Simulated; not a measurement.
**SrMn2As2: parallel and opposed starts**

Aim: find out whether SrMn2As2 carries moments, and which collinear order costs least.

Main program and level: unnamed code; PBEsol; plane-wave spin-polarised DFT, collinear, PAW, self-consistent single point; PAW set soft_1.

Experimental background.

For SrMn2As2, trigonal, corrugated honeycomb Mn layers (Sn-flux-grown single crystal, equal domain populations assumed, 5 K), “Collinear antiferromagnetism in trigonal SrMn2As2 revealed by single-crystal neutron diffraction” (2016, arxiv:1605.02004) gives, by single-crystal neutron diffraction: moment (ordered moment per Mn, in the ab plane) 3.6 ± 0.2 μB [depends on averaging over magnetic domains with moments taken along high-symmetry …].

## Step 1: Starting point

The structure is trigonal, space group P-3m1 (No. 164). Conventional cell: a = 4.076 Å, b = 4.076 Å, c = 7.351 Å, α = 90.00°, β = 90.00°, γ = 120.00°. Nearest to Sr lie 6 As at 3.14 Å. Nearest to Mn lie 4 As at 2.43 to 2.48 Å. Nearest to As lie 4 Mn at 2.43 to 2.48 Å and 3 Sr at 3.14 Å. Farther neighbours are not listed.

## Step 2: Order 1, typed as ferro ++

A self-consistent run from these starting moments shows which magnetic state they lead to.

All moments start parallel, the simplest order.

input.yaml reads:

```yaml
crystal:
  lattice:
    - [4.0763099881, 0.0, 0.0]
    - [-2.0381549941, 3.5301880034, 0.0]
    - [0.0, 0.0, 7.351467]
  atoms:
    - { symbol: Sr, position: [0.0, 0.0, 0.0] }
    - { symbol: Mn, position: [0.66666667, 0.33333333, 0.387683], spin: 3.5 }
    - { symbol: Mn, position: [0.33333333, 0.66666667, 0.612317], spin: 3.5 }
    - { symbol: As, position: [0.66666667, 0.33333333, 0.717957] }
    - { symbol: As, position: [0.33333333, 0.66666667, 0.282043] }
magnetization:
  spin_polarized: true
kpoints:
  mp_grid: { grid: [12, 12, 6] }
hamiltonian:
  xc: pbesol
  pseudopotentials: { kind: paw, paw: { folder: soft_1 }, xc_functional: pbe }
scf:
  occupations: { method: fermi_dirac, width: 0.1 }
  lower_state_search: "off"
checkpoint:
  write: ground.run
  compress: false
  write_wavefunctions: false
  write_every: 100000
```

Started as:

```
dft run input.yaml --threads 4 --pin off --max-ram 8192MiB --backend cpu --events-out ev --progress --plain --runs-dir out
```

Numbers of over 12 decimals in the logs are rounded to 6 here.

The program printed:

```text
Engine: dft, aarch64-unknown-linux-gnu
Pseudopotentials: kind: paw
Pseudopotential: Sr, paw, valence charge 10, recommended cutoff 420 eV (normal), soft_1/Sr.paw
Pseudopotential: Mn, paw, valence charge 15, recommended cutoff 420 eV (normal), soft_1/Mn.paw
Pseudopotential: As, paw, valence charge 15, recommended cutoff 420 eV (normal), soft_1/As.paw
Functional definition: PBEsol
  exchange = pbesol_x
  correlation = pbesol_c
Crystal: 5 atoms, lattice volume = 105.789 Å³
Basis set: ecut = 420 eV, 2053 PW (Γ)
Bands: 47, of which v1, the nominal top of the filled ones, is band 35 counted from 1 (34 counted from 0)
Symmetry: 12 space group operations
Space group: P-3m1 (ITA 164), of the structure as read, at distance tolerance 4.7e-5 Å
Magnetic group: BNS 164.85 (UNI 1315), of the structure as read, at distance tolerance 4.7e-5 Å
k-points: 100 of 864
Non-local potential: Sr, projectors of the file, l = 0: 3, l = 1: 2, l = 2: 2
Non-local potential: Mn, projectors of the file, l = 0: 3, l = 1: 2, l = 2: 3, l = 3: 1
Non-local potential: As, projectors of the file, l = 0: 2, l = 1: 2, l = 2: 3, l = 3: 1
PAW form: soft (Blöchl's): semilocal exchange-correlation on the pseudo side does not see the compensation charge
PAW frozen core: Sr, regenerated for the run's functional, and the local potential with it (the file was generated under x = pbe(κ = 0.804, μ = 0.219515), c = pbe(β = 0.066725))
PAW frozen core: Mn, regenerated for the run's functional, and the local potential with it (the file was generated under x = pbe(κ = 0.804, μ = 0.219515), c = pbe(β = 0.066725))
PAW frozen core: As, regenerated for the run's functional, and the local potential with it (the file was generated under x = pbe(κ = 0.804, μ = 0.219515), c = pbe(β = 0.066725))
PAW one-centre angular grid: Sr, 110 points (default); XC on 64 Gauss nodes
PAW one-centre angular grid: Mn, 590 points (default); XC on 64 Gauss nodes
PAW one-centre angular grid: As, 590 points (default); XC on 64 Gauss nodes
Initial density: superposition of atomic densities (chi_scale 0.1, normalization cell, long waves kept (reshape's long-wave potential 0.12 eV rms))
Starting moments: Σ|m| = 7 μB on 2 of 5 sites
Initial wavefunctions: pseudopotential atomic-orbital guess
Functional: x = pbesol(κ = 0.804, μ = 0.123457), c = pbesol(β = 0.046)
SCF iter   1: F=—  HF=-20859.361813 eV  |F-HF|=—  |Δ(HF+E_count)|=         —  Δρ=4.98e-2 (↑3.26e-2 ↓4.98e-2)  dr2=7.64e0  dr2_m=1.85e-1  M=5.810 μB ∫|m|=6.489 μB  β_m=0.30  ethr=3.10e-3  ⟨swp⟩=8.4  Hψ=43343  notcnv=0  defer=17
preconditioner: auto → Kerker (q_TF=auto, 2.547 Å⁻¹)  [metal: Δε(μ)=0.005 eV  Ē_g=9.508 eV  σ=0.100 eV  W_gap=0.01  n_scr=34 (ndim 8)  ℏωp=20.4 eV  f_vac=0.000  D(μ)=5.44/eV (n_scr^D=36)]
spin=Collinear: Kerker preconditioning applied to the charge; magnetization (m = ρ↑ − ρ↓) channel mixes plain (no charge-response kernel on spin).
SCF iter   2: F=—  HF=-20858.515238 eV  |F-HF|=—  |Δ(HF+E_count)|=   8.47e-1  Δρ=2.07e-2 (↑2.07e-2 ↓1.63e-2)  dr2=2.96e0  dr2_m=9.55e-2  M=6.207 μB ∫|m|=6.778 μB  β_m=0.30  ethr=3.10e-3  ⟨swp⟩=3.1  Hψ=17535  notcnv=0  defer=317
SCF iter   3: F=—  HF=-20858.236091 eV  |F-HF|=—  |Δ(HF+E_count)|=   2.79e-1  Δρ=1.70e-2 (↑1.37e-2 ↓1.70e-2)  dr2=1.59e0  dr2_m=8.13e-2  M=6.154 μB ∫|m|=6.744 μB  β_m=0.30  ethr=3.10e-3  ⟨swp⟩=2.1  Hψ=11116  notcnv=0  defer=319
Mixer restart at iter 3: flushing history
spin-set hold released at iteration 3 (the charge has settled, or the pull on large starting moments outlasts its swing): the magnetisation degrees of freedom join the quasi-Newton model from the next iteration; the mixer history was flushed
SCF iter   4: F=—  HF=-20858.080073 eV  |F-HF|=—  |Δ(HF+E_count)|=   1.56e-1  Δρ=1.30e-2 (↑1.14e-2 ↓1.30e-2)  dr2=1.03e0  dr2_m=5.92e-2  M=6.122 μB ∫|m|=6.706 μB  β_m=0.58  ethr=2.27e-3  ⟨swp⟩=2.0  Hψ=10458  notcnv=0  defer=319
SCF iter   5: F=—  HF=-20857.864399 eV  |F-HF|=—  |Δ(HF+E_count)|=   2.16e-1  Δρ=8.10e-3 (↑3.18e-3 ↓8.10e-3)  dr2=1.42e-1  dr2_m=8.61e-3  M=5.918 μB ∫|m|=6.519 μB  β_m=0.56  ethr=1.47e-3  ⟨swp⟩=3.8  Hψ=16255  notcnv=0  defer=324
SCF iter   6: F=—  HF=-20857.848776 eV  |F-HF|=—  |Δ(HF+E_count)|=   1.56e-2  Δρ=5.94e-3 (↑5.94e-3 ↓2.19e-3)  dr2=8.48e-2  dr2_m=4.90e-3  M=5.912 μB ∫|m|=6.484 μB  β_m=0.64  ethr=2.02e-4  ⟨swp⟩=2.5  Hψ=16198  notcnv=0  defer=333
SCF iter   7: F=—  HF=-20857.842467 eV  |F-HF|=—  |Δ(HF+E_count)|=   6.31e-3  Δρ=1.55e-3 (↑1.19e-3 ↓1.55e-3)  dr2=5.81e-3  dr2_m=1.07e-3  M=5.830 μB ∫|m|=6.408 μB  β_m=0.64  ethr=1.21e-4  ⟨swp⟩=1.8  Hψ=10767  notcnv=0  defer=333
SCF iter   8: F=—  HF=-20857.841426 eV  |F-HF|=—  |Δ(HF+E_count)|=   1.04e-3  Δρ=1.37e-3 (↑3.90e-4 ↓1.37e-3)  dr2=4.29e-3  dr2_m=3.70e-4  M=5.794 μB ∫|m|=6.372 μB  β_m=0.72  ethr=8.31e-6  ⟨swp⟩=2.0  Hψ=14332  notcnv=0  defer=333
SCF iter   9: F=—  HF=-20857.841337 eV  |F-HF|=—  |Δ(HF+E_count)|=   8.90e-5  Δρ=5.66e-4 (↑3.43e-4 ↓5.66e-4)  dr2=1.38e-3  dr2_m=1.72e-5  M=5.774 μB ∫|m|=6.349 μB  β_m=0.71  ethr=6.13e-6  ⟨swp⟩=1.5  Hψ=11970  notcnv=0  defer=333
SCF iter  10: F=—  HF=-20857.841245 eV  |F-HF|=—  |Δ(HF+E_count)|=   9.17e-5  Δρ=1.42e-4 (↑1.42e-4 ↓1.04e-4)  dr2=5.24e-5  dr2_m=9.76e-7  M=5.772 μB ∫|m|=6.345 μB  β_m=0.85  ethr=1.97e-6  ⟨swp⟩=2.0  Hψ=10088  notcnv=0  defer=333
SCF iter  11: F=—  HF=-20857.841251 eV  |F-HF|=—  |Δ(HF+E_count)|=   5.45e-6  Δρ=3.75e-5 (↑2.90e-5 ↓3.75e-5)  dr2=6.59e-6  dr2_m=4.95e-8  M=5.770 μB ∫|m|=6.343 μB  β_m=0.93  ethr=7.48e-8  ⟨swp⟩=2.0  Hψ=11374  notcnv=0  defer=334
SCF iter  12: F=—  HF=-20857.841251 eV  |F-HF|=—  |Δ(HF+E_count)|=   1.14e-7  Δρ=1.15e-5 (↑1.15e-5 ↓1.15e-5)  dr2=7.84e-7  dr2_m=2.53e-9  M=5.770 μB ∫|m|=6.343 μB  β_m=0.96  ethr=9.41e-9  ⟨swp⟩=1.4  Hψ=9644  notcnv=0  defer=334
SCF iter  13: F=—  HF=-20857.841251 eV  |F-HF|=—  |Δ(HF+E_count)|=   9.69e-9  Δρ=6.40e-6 (↑4.53e-6 ↓6.40e-6)  dr2=2.01e-7  dr2_m=1.47e-9  M=5.770 μB ∫|m|=6.343 μB  β_m=0.96  ethr=1.12e-9  ⟨swp⟩=2.2  Hψ=11784  notcnv=0  defer=334
iter 14 met the thresholds in force, and the SCF goes on: an eigenvalue changes by 0.65 meV, over its tolerance of 0.50 meV (output.eigenvalues, Limitations)
SCF iter  14: F=-20857.841251 eV  HF=-20857.841251 eV  |F-HF|=3.11e-8  |Δ(HF+E_count)|=   1.20e-8  Δρ=2.21e-6 (↑1.62e-6 ↓2.21e-6)  dr2=3.67e-8  dr2_m=1.79e-10  M=5.770 μB ∫|m|=6.343 μB  β_m=0.98  ethr=1.43e-10  ⟨swp⟩=2.2  Hψ=17279  notcnv=0
SCF iter  15: F=-20857.841251 eV  HF=-20857.841251 eV  |F-HF|=8.94e-9  |Δ(HF+E_count)|=   2.90e-9  Δρ=1.16e-6 (↑1.16e-6 ↓1.15e-6)  dr2=9.23e-9  dr2_m=1.17e-11  M=5.770 μB ∫|m|=6.343 μB  ethr=5.24e-11  ⟨swp⟩=1.0  Hψ=19333  notcnv=0
SCF 1 converged in 15 iterations: F = -20857.841251 eV  dr2 = 9.23e-9
  greatest PAW one-centre occupation: 1.000 electrons in one spin orbital (limit 2), on the Mn atom at site 2 (counted from 0), in its partial waves of l = 0
SCF converged after 15 iterations
an eigenvalue changed by more than its tolerance at an iteration that met the thresholds in force, so the SCF went on 1 time: the last check found none over its tolerance
Magnetization: 5.7700 μB (37.8850 up, 32.1150 down)
Absolute magnetization: 6.3395 μB (∫|ρ↑−ρ↓|, with the PAW one-centre terms)
Spin contamination: 0.2177 ħ² per cell (⟨S²⟩ above its minimum at these occupations)
Per-site moments (μB) at R_I (Å): [(0.00791623, 1.293822), (2.726771, 1.001549), (2.726771, 1.001549), (-0.088975, 1.001549), (-0.088975, 1.001549)]
Free energy (F): -20857.841251 eV
Harris-Foulkes:  -20857.841251 eV  (|F-HF|=8.94e-9)
Internal energy: -20857.687431 eV  (E = F + TS)
E sigma→0 (E₀):  -20857.764341 eV
Entropy (-TS):   -0.153820 eV (-30.764 meV/atom)
Fermi energy:    10.535533 eV
--- Per-component energies (eV) ---
  E_band       = -1123.465699
  E_kinetic    = 1064.443935
  E_local      = -11021.067186  (includes V_loc(G=0)·N_el)
  E_nonlocal   = 377.175894
  E_hartree    = 5005.731207
  E_xc         = -529.533666
  E_vxc        = -579.965872  (∫ρ·V_xc dr)
  E_paw        = -9182.672407  (= ΣΔE_a)
  E_vpaw       = -975.523626  (= ΣTr[D̂ρ^β])
  E_aug_tail   = 0.000155  (compensation charges beyond the density's cutoff)
  E_ewald      = -6574.171872
  E_core_change = 2.406510  (= ΣΔE_core)
  E_smearing   = -0.153820  (= −TS)
  E_closure    = 0.000000  (closes the sum)
  Σ components = -20857.841251   (vs F -20857.841251, Δ=0.00e0)
```

The job ended after 16 s (4 threads of Arm Neoverse V2, shared host; peak memory 0.88 GiB; 61 s of CPU time).

In the SCF lines HF is the Harris–Foulkes energy and dr2 the Hartree energy of the density residual, in eV; the loop may stop once dr2 is under the threshold and the program's other checks hold. Hψ counts applications of the Hamiltonian.

Site moment by atom:

```
atom  site moment (μB)
 Sr1              0.01
 Mn2              2.73
 Mn3              2.73
 As4             -0.09
 As5             -0.09
```

The run ends ferromagnetic, with moments up to 2.73 μB.

## Step 3: Run 2 (antiferro +−)

Opposed moments come next; the k mesh has the same density, so that energies compare.

Edit input.yaml of step 2 so:

```diff
@@ -8,3 +8,3 @@
     - { symbol: Mn, position: [0.66666667, 0.33333333, 0.387683], spin: 3.5 }
-    - { symbol: Mn, position: [0.33333333, 0.66666667, 0.612317], spin: 3.5 }
+    - { symbol: Mn, position: [0.33333333, 0.66666667, 0.612317], spin: -3.5 }
     - { symbol: As, position: [0.66666667, 0.33333333, 0.717957] }
```

The program printed:

```text
[...]
Crystal: 5 atoms, lattice volume = 105.789 Å³
Basis set: ecut = 420 eV, 2053 PW (Γ)
Bands: 47, of which v1, the nominal top of the filled ones, is band 35 counted from 1 (34 counted from 0)
Symmetry: 6 space group operations
[...]
k-points: 100 of 864 (time reversal used)
[...]
Starting moments: Σ|m| = 7 μB on 2 of 5 sites
Starting magnetic order: antiferromagnet; an inversion exchanges its spin sublattices: spin-degenerate at every k-point
[...]
SCF iter   1: F=—  HF=-20859.697745 eV  |F-HF|=—  |Δ(HF+E_count)|=         —  Δρ=3.72e-2 (↑3.71e-2 ↓3.72e-2)  dr2=6.33e0  dr2_m=4.21e-2  M=-0.000 μB ∫|m|=6.899 μB  β_m=0.30  ethr=3.10e-3  ⟨swp⟩=8.0  Hψ=44455  notcnv=0  defer=39
[...]
SCF iter  15: F=-20858.326611 eV  HF=-20858.326611 eV  |F-HF|=1.35e-8  |Δ(HF+E_count)|=   2.57e-8  Δρ=1.24e-6 (↑1.08e-6 ↓1.24e-6)  dr2=1.44e-8  dr2_m=8.44e-11  M=-0.000 μB ∫|m|=7.534 μB  ethr=1.43e-10  ⟨swp⟩=3.0  Hψ=19038  notcnv=0
SCF 1 converged in 15 iterations: F = -20858.326611 eV  dr2 = 1.44e-8
[...]
SCF converged after 15 iterations
Magnetization: -0.0000 μB (35.0000 up, 35.0000 down)
Absolute magnetization: 7.5361 μB (∫|ρ↑−ρ↓|, with the PAW one-centre terms)
[...]
Per-site moments (μB) at R_I (Å): [(-1.8588509955179617e-8, 1.293822), (3.260926, 1.001549), (-3.260927, 1.001549), (0.016667, 1.001549), (-0.016666, 1.001549)]
Free energy (F): -20858.326611 eV
[...]
Internal energy: -20858.247756 eV  (E = F + TS)
E sigma→0 (E₀):  -20858.287183 eV
Entropy (-TS):   -0.078855 eV (-15.771 meV/atom)
Fermi energy:    10.738298 eV
[...]
```

Elapsed: 25 s, on 4 threads; peak memory 0.9 GiB.

Site moment by atom:

```
atom  site moment (μB)
 Sr1              0.00
 Mn2              3.26
 Mn3             -3.26
 As4              0.02
 As5             -0.02
```

The run ends antiferromagnetic, with moments up to 3.26 μB, 97.1 meV an atom below the first run in free energy.

## Step 4: Start 3: antiferro q=(0,0,1/2) +−−+

Wavevectors q are in fractions of the reciprocal vectors of the first cell as typed.

The cell is doubled to 10 atoms to hold this order.

input.yaml, the sections that differ from step 3:

```yaml
crystal:
  lattice:
    - [4.0763099881, 0.0, 0.0]
    - [-2.0381549941, 3.5301880034, 0.0]
    - [0.0, 0.0, 14.702934]
  atoms:
    - { symbol: Sr, position: [0.0, 0.0, 0.0] }
    - { symbol: Sr, position: [0.0, 0.0, 0.5] }
    - { symbol: Mn, position: [0.66666667, 0.33333333, 0.1938415], spin: 3.5 }
    - { symbol: Mn, position: [0.66666667, 0.33333333, 0.6938415], spin: -3.5 }
    - { symbol: Mn, position: [0.33333333, 0.66666667, 0.3061585], spin: -3.5 }
    - { symbol: Mn, position: [0.33333333, 0.66666667, 0.8061585], spin: 3.5 }
    - { symbol: As, position: [0.66666667, 0.33333333, 0.3589785] }
    - { symbol: As, position: [0.66666667, 0.33333333, 0.8589785] }
    - { symbol: As, position: [0.33333333, 0.66666667, 0.1410215] }
    - { symbol: As, position: [0.33333333, 0.66666667, 0.6410215] }
kpoints:
  mp_grid: { grid: [12, 12, 3] }
# magnetization, hamiltonian, scf, checkpoint: as in step 3
```

The program printed:

```text
[...]
Crystal: 10 atoms, lattice volume = 211.577 Å³
Basis set: ecut = 420 eV, 4129 PW (Γ)
Bands: 93, of which v1, the nominal top of the filled ones, is band 70 counted from 1 (69 counted from 0)
Symmetry: 12 space group operations
[...]
k-points: 50 of 432
[...]
Starting moments: Σ|m| = 14 μB on 4 of 10 sites
[...]
Per-site moments (μB) at R_I (Å): [(0.00388672, 1.293822), (-0.00388672, 1.293822), (3.268172, 1.001549), (-3.268172, 1.001549), (-3.268172, 1.001549), (3.268172, 1.001549), (0.015982, 1.001549), (-0.015982, 1.001549), (-0.015982, 1.001549), (0.015982, 1.001549)]
Free energy (F): -41716.615188 eV
[...]
Internal energy: -41716.461903 eV  (E = F + TS)
E sigma→0 (E₀):  -41716.538545 eV
Entropy (-TS):   -0.153285 eV (-15.328 meV/atom)
Fermi energy:    10.704155 eV
[...]
[key lines of the parts left out:]
SCF converged after 15 iterations
Magnetization: 0.0000 μB (70.0000 up, 70.0000 down)
```

The job ended after 14 s (4 threads; peak memory 1.5 GiB; 55 s of CPU time).

Site moment by atom:

```
atom  site moment (μB)
 Sr1              0.00
 Sr2              0.00
 Mn3              3.27
 Mn4             -3.27
 Mn5             -3.27
 Mn6              3.27
 As7              0.02
 As8             -0.02
 As9             -0.02
As10              0.02
```

The run ends antiferromagnetic, with moments up to 3.27 μB, 93.3 meV an atom below the first run in free energy.

[end of part 1 of 2]

[Logs and program files are shortened in this print: banners, set-up blocks, solver, clock and traceback lines can be left out without a mark of their own.]

[Logs are printed without paths, hosts, clocks, repeated set-up lines and the standing remarks that a program may print on its own settings, such as how far it seeks lower states.]

[Hosts, paths, dates, database ids (printed as entryN), source tags and the programs' standing remarks are cut or masked in the printed files.]

[Where a cell is said to come from a database of computed structures, the database is the Materials Project.]
